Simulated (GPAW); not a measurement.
Two runs on GeS (Pnma).

```
Ge S
1.0
    10.48100    0.00000    0.00000
     0.00000    3.64600    0.00000
     0.00000    0.00000    4.29900
Ge S
4 4
Direct
  0.12210 0.25000 0.12770
  0.37790 0.75000 0.62770
  0.62210 0.25000 0.37230
  0.87790 0.75000 0.87230
  0.84950 0.25000 0.50230
  0.65050 0.75000 0.00230
  0.34950 0.25000 0.99770
  0.15050 0.75000 0.49770
```

The cell and positions come from the Crystallography Open Database and are kept as given unless a step says otherwise.

The first (GPAW, G0W0 on PBE, PAW, 2×4×4 mesh, 131 bands, screening to 50 eV, Godby-Needs plasmon pole) moved the gap on the mesh from 1.11 eV to 1.40 eV.

Q: What gap does the second give (GPAW, G0W0 with rALDA vertex on PBE, PAW, 2×4×4 mesh, 61 bands, screening to 30 eV, Godby-Needs plasmon pole)?

1.43 eV, that is +0.02 eV from the first. 

These stock PAW sets were not made for GW; the filled d or f shell of Ge lies in the frozen core, which bears on start and correction.

In the G0W0 with rALDA vertex run levels were corrected at 1 k point alone, so a gap called «on the mesh» is the least over those, and an edge elsewhere would be missed.

Wall times in the study that this comes from, which may hold more runs than are used here (GPAW, PBE, GeS, 8 atoms, k-mesh 2×4×4, cutoff 450 eV), all on 4 MPI ranks of Arm Neoverse V1, shared host:

| run | bands | screening cutoff | frequencies | wall time |
| --- | --- | --- | --- | --- |
| states at fixed density | 141 | – | – | 97 s |
| GW | 131 | 50 eV | plasmon pole | 9.4 min |
| GW | 61 | 30 eV | plasmon pole | 2.5 min |

Each time is that of one step. Some steps read the files of earlier runs, which need not all be listed here.

[Paths, hosts, dates, memory and timing lines, banners, echoed tables and standing remarks are left out of the program output.]

[Logs are printed without paths, hosts, clocks, repeated set-up lines and the standing remarks that a program may print on its own settings, such as how far it seeks lower states.]

[Runs of the session that timed out or met a known fault of the program may be left out.]

[Hosts, paths, dates, database ids (printed as entryN), source tags and the programs' standing remarks are cut or masked in the printed files.]
